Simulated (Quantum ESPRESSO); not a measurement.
**FeAgO2: magnetocrystalline anisotropy**

Wanted: the anisotropy energy of FeAgO2 and its cost.

Method: PBEsol; plane waves with PseudoDojo 0.4.1 SR PBEsol standard potentials, then spin–orbit coupling on the fully relativistic files of the same set, in Quantum ESPRESSO 7.5.

### 1. The starting structure

Symmetry: R-3m, No. 166, trigonal system. Conventional cell: a = 3.039 Å, b = 3.039 Å, c = 18.590 Å, α = 90.00°, β = 90.00°, γ = 120.00°. Fe has 6 O at 2.04 Å nearest. Ag has 2 O at 2.07 Å nearest. Nearest to O lie 3 Fe at 2.04 Å and 1 Ag at 2.07 Å. Farther neighbours and most contacts between anions are not listed.

The cell comes from the Crystallography Open Database.

### 2. Collinear run on scalar-relativistic files

The input, pw.in:

```
&CONTROL
  calculation = 'scf'
  prefix = 'pwscf'
  outdir = './tmp'
  pseudo_dir = './pseudo'
  disk_io = 'low'
/
&SYSTEM
  ibrav = 0
  celldm(1) = 8
  nat = 4
  ntyp = 3
  ecutwfc = 68
  nbnd = 34
  occupations = 'smearing'
  smearing = 'fd'
  degauss = 0.00367493
  nspin = 2
  starting_magnetization(1) = 0.25
  starting_magnetization(2) = 0
  starting_magnetization(3) = 0
/
&ELECTRONS
  conv_thr = 8d-11
  electron_maxstep = 150
  mixing_beta = 0.3
/
ATOMIC_SPECIES
Fe     55.8450 Fe.upf
Ag    107.8682 Ag.upf
O      15.9990 O.upf
CELL_PARAMETERS alat
   0.3589416665844    0.2072350678147    1.4637503607076
  -0.3589416665844    0.2072350678147    1.4637503607076
   0.0000000000000   -0.4144701356531    1.4637503607076
ATOMIC_POSITIONS crystal
Fe      0.5000000000    0.5000000000    0.5000000000
Ag      0.0000000000    0.0000000000    0.0000000000
O       0.1112000000    0.1112000000    0.1112000000
O       0.8888000000    0.8888000000    0.8888000000
K_POINTS automatic
8 8 8 0 0 0
```

Launch:

```sh
> OMP_NUM_THREADS=1 mpirun -n 4 pw.x -nk 4 -in pw.in > pw.out
```

Numbers of over 12 decimals in the logs are rounded to 6 here.

Log:

```text
Program PWSCF v.7.5 starts

     Message from routine setup:
     using ibrav=0 with symmetry is DISCOURAGED, use correct ibrav instead

     K-points division:     npool     =       4
     Subspace diagonalization in iterative solution of the eigenvalue problem:

     G-vector sticks info
     --------------------
     sticks:   dense  smooth     PW     G-vecs:    dense   smooth      PW
     Sum        1465    1465    471                25267    25267    4643

     Using Slab Decomposition

     bravais-lattice index     =            0
     lattice parameter (alat)  =       8.0000  a.u.
     unit-cell volume          =     334.4840 (a.u.)^3
     number of atoms/cell      =            4
     number of atomic types    =            3
     number of electrons       =        47.00
     number of Kohn-Sham states=           34
     kinetic-energy cutoff     =      68.0000  Ry
     charge density cutoff     =     272.0000  Ry
     scf convergence threshold =      8.0E-11
     mixing beta               =       0.3000
     number of iterations used =            8  plain     mixing
     Exchange-correlation= PBESOL
                           (   1   4  10   8   0   0   0)

     celldm(1)=   8.000000  celldm(2)=   0.000000  celldm(3)=   0.000000
     celldm(4)=   0.000000  celldm(5)=   0.000000  celldm(6)=   0.000000

     crystal axes: (cart. coord. in units of alat)
               a(1) = (   0.358942   0.207235   1.463750 )
               a(2) = (  -0.358942   0.207235   1.463750 )
               a(3) = (   0.000000  -0.414470   1.463750 )

     reciprocal axes: (cart. coord. in units 2 pi/alat)
               b(1) = (  1.392984  0.804240  0.227726 )
               b(2) = ( -1.392984  0.804240  0.227726 )
               b(3) = ( -0.000000 -1.608479  0.227726 )

     PseudoPot. # 1 for Fe read from file:
     Fe.upf
     Pseudo is Norm-conserving + core correction, Zval = 16.0
     Generated using ONCVPSP code by D. R. Hamann
     Using radial grid of 1426 points,  6 beta functions with:
                l(1) =   0
                l(2) =   0
                l(3) =   1
                l(4) =   1
                l(5) =   2
                l(6) =   2

     PseudoPot. # 2 for Ag read from file:
     Ag.upf
     Pseudo is Norm-conserving + core correction, Zval = 19.0
     Generated using ONCVPSP code by D. R. Hamann
     Using radial grid of 1538 points,  6 beta functions with:
                l(1) =   0
                l(2) =   0
                l(3) =   1
                l(4) =   1
                l(5) =   2
                l(6) =   2

     PseudoPot. # 3 for O  read from file:
     O.upf
     Pseudo is Norm-conserving + core correction, Zval =  6.0
     Generated using ONCVPSP code by D. R. Hamann
     Using radial grid of  936 points,  5 beta functions with:
                l(1) =   0
                l(2) =   0
                l(3) =   1
                l(4) =   1
                l(5) =   2

     atomic species   valence    mass     pseudopotential
     Fe               16.00    55.84500     Fe( 1.00)
     Ag               19.00   107.86820     Ag( 1.00)
     O                 6.00    15.99900     O ( 1.00)

     Starting magnetic structure
     atomic species   magnetization
     Fe              0.250
     Ag              0.000
     O               0.000

     12 Sym. Ops., with inversion, found

   Cartesian axes

     site n.     atom                  positions (alat units)
         1        Fe     tau(   1) = (   0.0000000  -0.0000000   2.1956255  )
         2        Ag     tau(   2) = (   0.0000000   0.0000000   0.0000000  )
         3        O      tau(   3) = (   0.0000000  -0.0000000   0.4883071  )
         4        O      tau(   4) = (   0.0000000  -0.0000000   3.9029440  )

     number of k points=    65  Fermi-Dirac smearing, width (Ry)=  0.0037
                       cart. coord. in units 2pi/alat
        k(    1) = (   0.0000000   0.0000000   0.0000000), wk =   0.0019531
        k(    2) = (  -0.0000000  -0.2010599   0.0284657), wk =   0.0117188
        k(    3) = (  -0.0000000  -0.4021198   0.0569314), wk =   0.0117188
        k(    4) = (  -0.0000000  -0.6031798   0.0853971), wk =   0.0117188
        k(    5) = (   0.0000000   0.8042397  -0.1138628), wk =   0.0058594
        [... 60 further k-points ...]

     Dense  grid:    25267 G-vectors     FFT dimensions: (  64,  64,  64)

     Check: negative core charge=   -0.000009
     Generating pointlists ...
     new r_m :   0.1983 (alat units)  1.5864 (a.u.) for type    1
     new r_m :   0.2014 (alat units)  1.6114 (a.u.) for type    2
     new r_m :   0.1983 (alat units)  1.5864 (a.u.) for type    3

     Initial potential from superposition of free atoms

     starting charge      46.9992, renormalised to      47.0000
     Starting wfcs are   28 randomized atomic wfcs +    6 random wfcs

     Self-consistent Calculation

     iteration #  1     ecut=    68.00 Ry     beta= 0.30
     Davidson diagonalization with overlap
     ethr =  1.00E-02,  avg # of iterations =  5.3

     total energy              =    -625.54228332 Ry
     estimated scf accuracy    <       1.62481351 Ry

     total magnetization       =     4.16 Bohr mag/cell
     absolute magnetization    =     4.23 Bohr mag/cell

     iteration #  2     ecut=    68.00 Ry     beta= 0.30
     Davidson diagonalization with overlap
     ethr =  3.46E-03,  avg # of iterations =  2.3

     total energy              =    -625.81247593 Ry
     estimated scf accuracy    <       1.45541888 Ry

     total magnetization       =     3.74 Bohr mag/cell
     absolute magnetization    =     3.90 Bohr mag/cell

     iteration #  3     ecut=    68.00 Ry     beta= 0.30
     Davidson diagonalization with overlap
     ethr =  3.10E-03,  avg # of iterations =  1.1

     total energy              =    -625.99241985 Ry
     estimated scf accuracy    <       0.30294516 Ry

     total magnetization       =     3.17 Bohr mag/cell
     absolute magnetization    =     3.21 Bohr mag/cell

     [... further iterations left out ...]

     iteration # 14     ecut=    68.00 Ry     beta= 0.30
     Davidson diagonalization with overlap
     ethr =  1.06E-10,  avg # of iterations =  1.6

     total energy              =    -626.04136032 Ry
     estimated scf accuracy    <          7.1E-09 Ry

     total magnetization       =     4.78 Bohr mag/cell
     absolute magnetization    =     4.79 Bohr mag/cell

     iteration # 15     ecut=    68.00 Ry     beta= 0.30
     Davidson diagonalization with overlap
     ethr =  1.52E-11,  avg # of iterations =  2.0

     total energy              =    -626.04136032 Ry
     estimated scf accuracy    <          3.3E-09 Ry

     total magnetization       =     4.78 Bohr mag/cell
     absolute magnetization    =     4.79 Bohr mag/cell

     iteration # 16     ecut=    68.00 Ry     beta= 0.30
     Davidson diagonalization with overlap
     ethr =  7.08E-12,  avg # of iterations =  1.5

     total energy              =    -626.04136032 Ry
     estimated scf accuracy    <          2.9E-10 Ry

     total magnetization       =     4.78 Bohr mag/cell
     absolute magnetization    =     4.79 Bohr mag/cell

     iteration # 17     ecut=    68.00 Ry     beta= 0.30
     Davidson diagonalization with overlap
     ethr =  6.10E-13,  avg # of iterations =  1.6

     Magnetic moment per site  (integrated on atomic sphere of radius R)
     atom   1 (R=0.198)  charge= 13.1426  magn=  3.7137
     atom   2 (R=0.201)  charge= 15.3422  magn=  0.0521
     atom   3 (R=0.198)  charge=  5.5446  magn=  0.3031
     atom   4 (R=0.198)  charge=  5.5446  magn=  0.3031

     End of self-consistent calculation

     Number of k-points >= 100: set verbosity='high' to print the bands.

     the Fermi energy is    11.8598 ev

!    total energy              =    -626.04136032 Ry
     estimated scf accuracy    <          5.2E-11 Ry
     smearing contrib. (-TS)   =      -0.00134708 Ry
     internal energy E=F+TS    =    -626.04001324 Ry

     The total energy is F=E-TS. E is the sum of the following terms:
     one-electron contribution =    -302.34508284 Ry
     hartree contribution      =     173.97441207 Ry
     xc contribution           =     -97.59763563 Ry
     ewald contribution        =    -400.07170684 Ry

     total magnetization       =     4.78 Bohr mag/cell
     absolute magnetization    =     4.79 Bohr mag/cell

     convergence has been achieved in  17 iterations

=------------------------------------------------------------------------------=
   JOB DONE.
=------------------------------------------------------------------------------=
```

The job ended after 4.5 min (4 MPI ranks of Intel Xeon Platinum 8259CL at 2.50GHz (Skylake/Cascade Lake), shared host; peak memory 0.78 GiB; 18 min of CPU time).

Spin moment in the atom's sphere by atom:

| atom | spin moment in the atom's sphere (μB) |
| --- | --- |
| Fe1 | 3.71 |
| Ag2 | 0.05 |
| O3 | 0.30 |
| O4 | 0.30 |

This step gave:

| Quantity | Value |
| --- | --- |
| smearing term TS | 0.01833 eV |
| magnetization | 4.784 μB |
| absolute magnetization | 4.787 μB |
| final state | ferromagnetic |

### 3. One pass along [001] on 6×6×6

Each pass runs in a folder of its own that holds a copy of a collinear save from that input. The collinear spin density is turned to the axis, and its potential is diagonalised once with spin–orbit coupling on fully relativistic PseudoDojo files; the sums over occupied states, with the smearing term, are then compared.

The input, pass.in:

```
&CONTROL
  calculation = 'nscf'
  prefix = 'pwscf'
  outdir = './tmp'
  pseudo_dir = './pseudo_fr'
  disk_io = 'low'
/
&SYSTEM
  ibrav = 0
  celldm(1) = 8
  nat = 4
  ntyp = 3
  ecutwfc = 68
  nbnd = 64
  occupations = 'smearing'
  smearing = 'fd'
  degauss = 0.00367493
  noncolin = .true.
  lspinorb = .true.
  lforcet = .true.
  starting_magnetization(1) = 0.25
  angle1(1) = 0
  angle2(1) = -180
  starting_magnetization(2) = 0
  angle1(2) = 0
  angle2(2) = -180
  starting_magnetization(3) = 0
  angle1(3) = 0
  angle2(3) = -180
/
&ELECTRONS
  conv_thr = 8d-11
  electron_maxstep = 150
  mixing_beta = 0.3
  startingpot = 'file'
  startingwfc = 'random'
  diago_thr_init = 1d-09
  diago_full_acc = .true.
/
ATOMIC_SPECIES
Fe     55.8450 Fe.upf
Ag    107.8682 Ag.upf
O      15.9990 O.upf
CELL_PARAMETERS alat
   0.3589416665844    0.2072350678147    1.4637503607076
  -0.3589416665844    0.2072350678147    1.4637503607076
   0.0000000000000   -0.4144701356531    1.4637503607076
ATOMIC_POSITIONS crystal
Fe      0.5000000000    0.5000000000    0.5000000000
Ag      0.0000000000    0.0000000000    0.0000000000
O       0.1112000000    0.1112000000    0.1112000000
O       0.8888000000    0.8888000000    0.8888000000
K_POINTS automatic
6 6 6 0 0 0
```

Launch:

```sh
> OMP_NUM_THREADS=1 mpirun -n 4 pw.x -nk 4 -in pass.in > pass.out
```

Log:

```text
[banner, memory and clock lines left out]
Program PWSCF v.7.5 starts

     Fixed quantization axis for GGA:    -0.000000   -0.000000    1.000000
     Message from routine setup:
     using ibrav=0 with symmetry is DISCOURAGED, use correct ibrav instead

     bravais-lattice index     =            0
     lattice parameter (alat)  =       8.0000  a.u.
     unit-cell volume          =     334.4840 (a.u.)^3
     number of atoms/cell      =            4
     number of atomic types    =            3
     number of electrons       =        47.00
     number of Kohn-Sham states=           64
     kinetic-energy cutoff     =      68.0000  Ry
     charge density cutoff     =     272.0000  Ry
     Exchange-correlation= PBESOL
                           (   1   4  10   8   0   0   0)
     Noncollinear calculation with spin-orbit

     [... lines left out ...]
     PseudoPot. # 1 for Fe read from file:
     Fe.upf
     Pseudo is Norm-conserving + core correction, Zval = 16.0

     PseudoPot. # 2 for Ag read from file:
     Ag.upf
     Pseudo is Norm-conserving + core correction, Zval = 19.0

     PseudoPot. # 3 for O  read from file:
     O.upf
     Pseudo is Norm-conserving + core correction, Zval =  6.0

     atomic species   valence    mass     pseudopotential
     Fe               16.00    55.84500     Fe( 1.00)
     Ag               19.00   107.86820     Ag( 1.00)
     O                 6.00    15.99900     O ( 1.00)

     12 Sym. Ops., with inversion, found

   Cartesian axes

     site n.     atom                  positions (alat units)
         1        Fe     tau(   1) = (   0.0000000  -0.0000000   2.1956255  )
         2        Ag     tau(   2) = (   0.0000000   0.0000000   0.0000000  )
         3        O      tau(   3) = (   0.0000000  -0.0000000   0.4883071  )
         4        O      tau(   4) = (   0.0000000  -0.0000000   3.9029440  )

     number of k points=    32  Fermi-Dirac smearing, width (Ry)=  0.0037

     Dense  grid:    25267 G-vectors     FFT dimensions: (  64,  64,  64)

     Check: negative core charge=   -0.000009
     Generating pointlists ...
     new r_m :   0.1983 (alat units)  1.5864 (a.u.) for type    1
     new r_m :   0.2014 (alat units)  1.6114 (a.u.) for type    2
     new r_m :   0.1983 (alat units)  1.5864 (a.u.) for type    3
     Message from routine read_rhog:
     some spin components not found

 -----------
Spin angles Theta, Phi (degree) =   0.0000********
 -----------

     The potential is recalculated from file :
     [... lines left out ...]
     Starting wfcs are random

     Band Structure Calculation
     Davidson diagonalization with overlap

     ethr =  1.00E-09,  avg # of iterations = 33.5

     End of band structure calculation

------
 eband, Ef (eV) =   -638.414858        11.876174
------
     [... lines left out ...]
     the Fermi energy is    11.8762 ev
     (compare with:    11.8598 eV, computed in scf)
```

It took 2.7 min on 4 MPI ranks; peak memory 0.69 GiB.

(Continued in part 2 of 2.)

[Logs and program files are shortened in this print: banners, set-up blocks, solver, clock and traceback lines can be left out without a mark of their own.]

[Logs are printed without paths, hosts, clocks, repeated set-up lines and the standing remarks that a program may print on its own settings, such as how far it seeks lower states.]

[Hosts, paths, dates, database ids (printed as entryN), source tags and the programs' standing remarks are cut or masked in the printed files.]

[Where a cell is said to come from a database of computed structures, the database is the Materials Project.]
